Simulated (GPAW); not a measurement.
## Quasiparticle gap of HfS2 (P-3m1) in GPAW

Wanted: ground state, empty states, screening and self-energy for HfS2 (P-3m1).

Program: GPAW 26.7.0. Level of theory: PBE and many-body steps on it, plane waves. Results are calculated unless marked as measured.

**The experiments to reproduce.**

- Gap 1.96 eV: fundamental indirect gap, first of three quoted experimental values; bulk crystal (quoted in “Stress-Tuned Optical Transitions in Layered 1T-MX2 (M=Hf, Zr, Sn; X=S, Se) Crystals”, 2022, pmc:9565717).

This is a report of a sequence of runs, with most program output left out.

### 1. The structure

Symmetry: P-3m1, No. 164, trigonal system. The conventional cell has a = 3.640 Å, b = 3.640 Å, c = 6.056 Å, α = 90.00°, β = 90.00°, γ = 120.00°. Nearest to Hf lie 6 S at 2.54 Å. Nearest to S lie 3 Hf at 2.54 Å. Farther neighbours and most contacts between anions are not listed.

The cell and positions are those that the Materials Project relaxed with its own functionals (PBE, PBE+U or r2SCAN), kept fixed. Spin-orbit coupling is left out unless a step names it.

### 2. Ground state

This step: GPAW 26.7.0; DFT, PBE, plane waves, PAW.

The ground-state density comes first.

Input file run.py:

```python
import json
import numpy as np
from gpaw.mpi import world
from ase import Atoms
from gpaw import GPAW, PW, FermiDirac

atoms = Atoms(['Hf', 'S', 'S'],
    cell=[[3.6396641800, 0.0000000000, 0.0000000000],
      [-1.8198320900, 3.1520416411, 0.0000000000],
      [0.0000000000, 0.0000000000, 6.0555624700]],
    scaled_positions=[[0.0000000000, 0.0000000000, 0.0000000000],
      [0.6666666667, 0.3333333333, 0.7639520500],
      [0.3333333333, 0.6666666667, 0.2360479500]],
    pbc=(True, True, True))
calc = GPAW(mode=PW(450),
    xc='PBE',
    kpts={'size': (6, 6, 4), 'gamma': True},
    occupations=FermiDirac(0.001),
    nbands=-7,
    convergence={'density': 1e-6, 'bands': -3},
    maxiter=100,
    txt='gs.txt')
atoms.calc = calc
res = {'energy': atoms.get_potential_energy()}
kpts = calc.get_ibz_k_points()
res['kpts'] = kpts
res['eigenvalues'] = [calc.get_eigenvalues(kpt=k) for k in range(len(kpts))]
res['n_electrons'] = calc.get_number_of_electrons()
calc.write('gs.gpw')

if world.rank == 0:
    with open('result.json', 'w') as f:
        json.dump(res, f, default=lambda x: x.tolist())
```

Command:

```bash
$ mpirun -n 8 gpaw python run.py
```

Wall time 4.2 s (8 MPI ranks of Arm Neoverse V2, shared host); peak memory 1.2 GiB; 32 s of CPU time.

This step gave:

- total energy: -20.40 eV
- gap: 1.225 eV
- k of the valence top: 0, 0, 0
- k of the conduction bottom: 0.5, 0.5, 0.5
- least direct gap: 1.978 eV

The gap is indirect, with the least direct gap 0.75 eV higher.

### 3. Empty states on the mesh, 6×6×4 mesh, 456 bands

The sums over transitions need many empty states on a uniform mesh; this step solves for them.

Input file run.py:

```python
import json
import numpy as np
from gpaw.mpi import world
from gpaw import GPAW

calc = GPAW('gs.gpw').fixed_density(kpts={'size': (6, 6, 4), 'gamma': True},
    parallel={'domain': 1, 'band': 1},
    txt='nscf.txt')
calc.diagonalize_full_hamiltonian(nbands=456)
calc.write('full.gpw', mode='all')
res = {}
kpts = calc.get_ibz_k_points()
res['kpts'] = kpts
res['eigenvalues'] = [calc.get_eigenvalues(kpt=k) for k in range(len(kpts))]
res['n_electrons'] = calc.get_number_of_electrons()

if world.rank == 0:
    with open('result.json', 'w') as f:
        json.dump(res, f, default=lambda x: x.tolist())
```

Command:

```bash
$ mpirun -n 8 gpaw python run.py
```

Run time: 17 s. Hardware: 8 MPI ranks; peak memory 2.9 GiB.

Numbers from this step:

```yaml
gap: 1.225 eV
k_of_the_valence_top: 0, 0, 0
k_of_the_conduction_bottom: 0.5, 0.5, 0.5
least_direct_gap: 1.978 eV
k_points_computed: 24
lowest_point_of_the_top_converged_band_above_the_valence_top: 188.7635 eV
```

On this mesh the gap is 1.225 eV.

### 4. Screening and self-energy, 6×6×4 mesh, 207 bands, screening to 120 eV

G0W0 replaces the xc potential by the self-energy, built once from these orbitals. Only a window of levels is corrected, while the sums run over the empty bands that the input names.

This step: G0W0 on PBE, plane waves, PAW.

Input file run.py:

```python
import json
import numpy as np
from gpaw.mpi import world
from gpaw.response.g0w0 import G0W0

gw = G0W0('full.gpw',
    filename='gw',
    kpts=[0, 4, 23],
    bands=(10, 14),
    ecut=120,
    nbands=207,
    integrate_gamma='WS',
    ppa=True)
gw.calculate()
res = {mode: {k: v for k, v in r.items() if k != 'sigma_eskwn'}
       for mode, r in gw.all_results.items()}

if world.rank == 0:
    with open('result.json', 'w') as f:
        json.dump(res, f, default=lambda x: x.tolist())
```

Command:

```bash
$ mpirun -n 8 gpaw python run.py
```

It took 3.5 min on 8 MPI ranks; peak memory 2.7 GiB; 28 min of CPU time.

Numbers from this step:

```yaml
g0w0_gap_on_the_points_computed: 2.224 eV
least_direct_g0w0_gap_on_the_computed_points: 3.112 eV
z_at_the_valence_top: 0.7806
z_at_the_conduction_bottom: 0.8006
starting_gap_on_the_mesh: 1.225 eV
k_of_the_valence_top: 0, 0, 0
k_of_the_conduction_bottom: 0.5, 0.5, 0.5
```

The gap on the mesh goes from 1.23 eV to 2.22 eV, a correction of +1.00 eV.

Limits: finite bands, cutoff and mesh; no spin-orbit coupling. v1 is the top filled band, c1 the lowest empty one. Levels before and after the correction, in eV, zero at the valence-band top of each column:

```
           conduction bottom  valence top
Kohn-Sham               1.23         0.00
     G0W0               2.22         0.00
```

```
                      level  energy (eV)
Kohn-Sham           Γ v2-v1        0.000
Kohn-Sham           Γ c1-c2        2.055
Kohn-Sham  (0.5 0.5 0.5) v2       -1.026
Kohn-Sham  (0.5 0.5 0.5) v1       -0.865
Kohn-Sham  (0.5 0.5 0.5) c1        1.225
Kohn-Sham  (0.5 0.5 0.5) c2        4.071
     G0W0           Γ v2-v1        0.000
     G0W0           Γ c1-c2        3.243
     G0W0  (0.5 0.5 0.5) v2       -1.144
     G0W0  (0.5 0.5 0.5) v1       -0.972
     G0W0  (0.5 0.5 0.5) c1        2.224
     G0W0  (0.5 0.5 0.5) c2        5.478
```

### 5. Where the time went

Times are wall times on 8 MPI ranks of Arm Neoverse V2, shared host, good to a factor of about two.

```
                     step     time  share  memory (GiB)
             ground state    4.2 s    2 %           1.2
 empty states on the mesh     17 s    7 %           2.9
screening and self-energy  3.5 min   91 %           2.7
```

### 6. Results

```yaml
pbe_gap: 1.23 eV, indirect
g0w0_gap_on_the_mesh: 2.22 eV
gw_settings: 6×6×4 mesh, 207 bands, screening to 120 eV, Godby-Needs plasmon pole
known_limits: not at the basis limit; no spin-orbit coupling
```

G0W0 moves the gap on the mesh from 1.23 eV to 2.22 eV (+1.00 eV), with Z of 0.78 and 0.80 at the edges. Only 3 of the mesh's irreducible points were corrected, so a valley elsewhere could overtake. The dearest step here is «screening and self-energy». Against experiment, by G0W0@PBE: the gap of 2.22 eV lies +0.26 eV from the measured 1.96 eV (indirect, quoted 2022). The calculation has static nuclei and no excitons; a measured gap holds zero-point and thermal motion, which mostly lowers it. Bands and cutoff are finite, so the gap is not at the basis limit. The miss can reach some tenths of an eV and take either sign; the mesh is an error of its own. These stock PAW sets were not made for GW; the filled d or f shell of Hf lies in the frozen core, which bears on start and correction. In the G0W0 run levels were corrected at 3 k points alone, so a gap called «on the mesh» is the least over those, and an edge elsewhere would be missed. The many-body steps are scalar-relativistic: spin-orbit coupling is not in them.

[Paths, hosts, dates, memory and timing lines, banners, echoed tables and standing remarks are left out of the program output.]

[Logs are printed without paths, hosts, clocks, repeated set-up lines and the standing remarks that a program may print on its own settings, such as how far it seeks lower states.]

[Runs of the session that timed out or met a known fault of the program may be left out.]

[Hosts, paths, dates, database ids (printed as entryN), source tags and the programs' standing remarks are cut or masked in the printed files.]
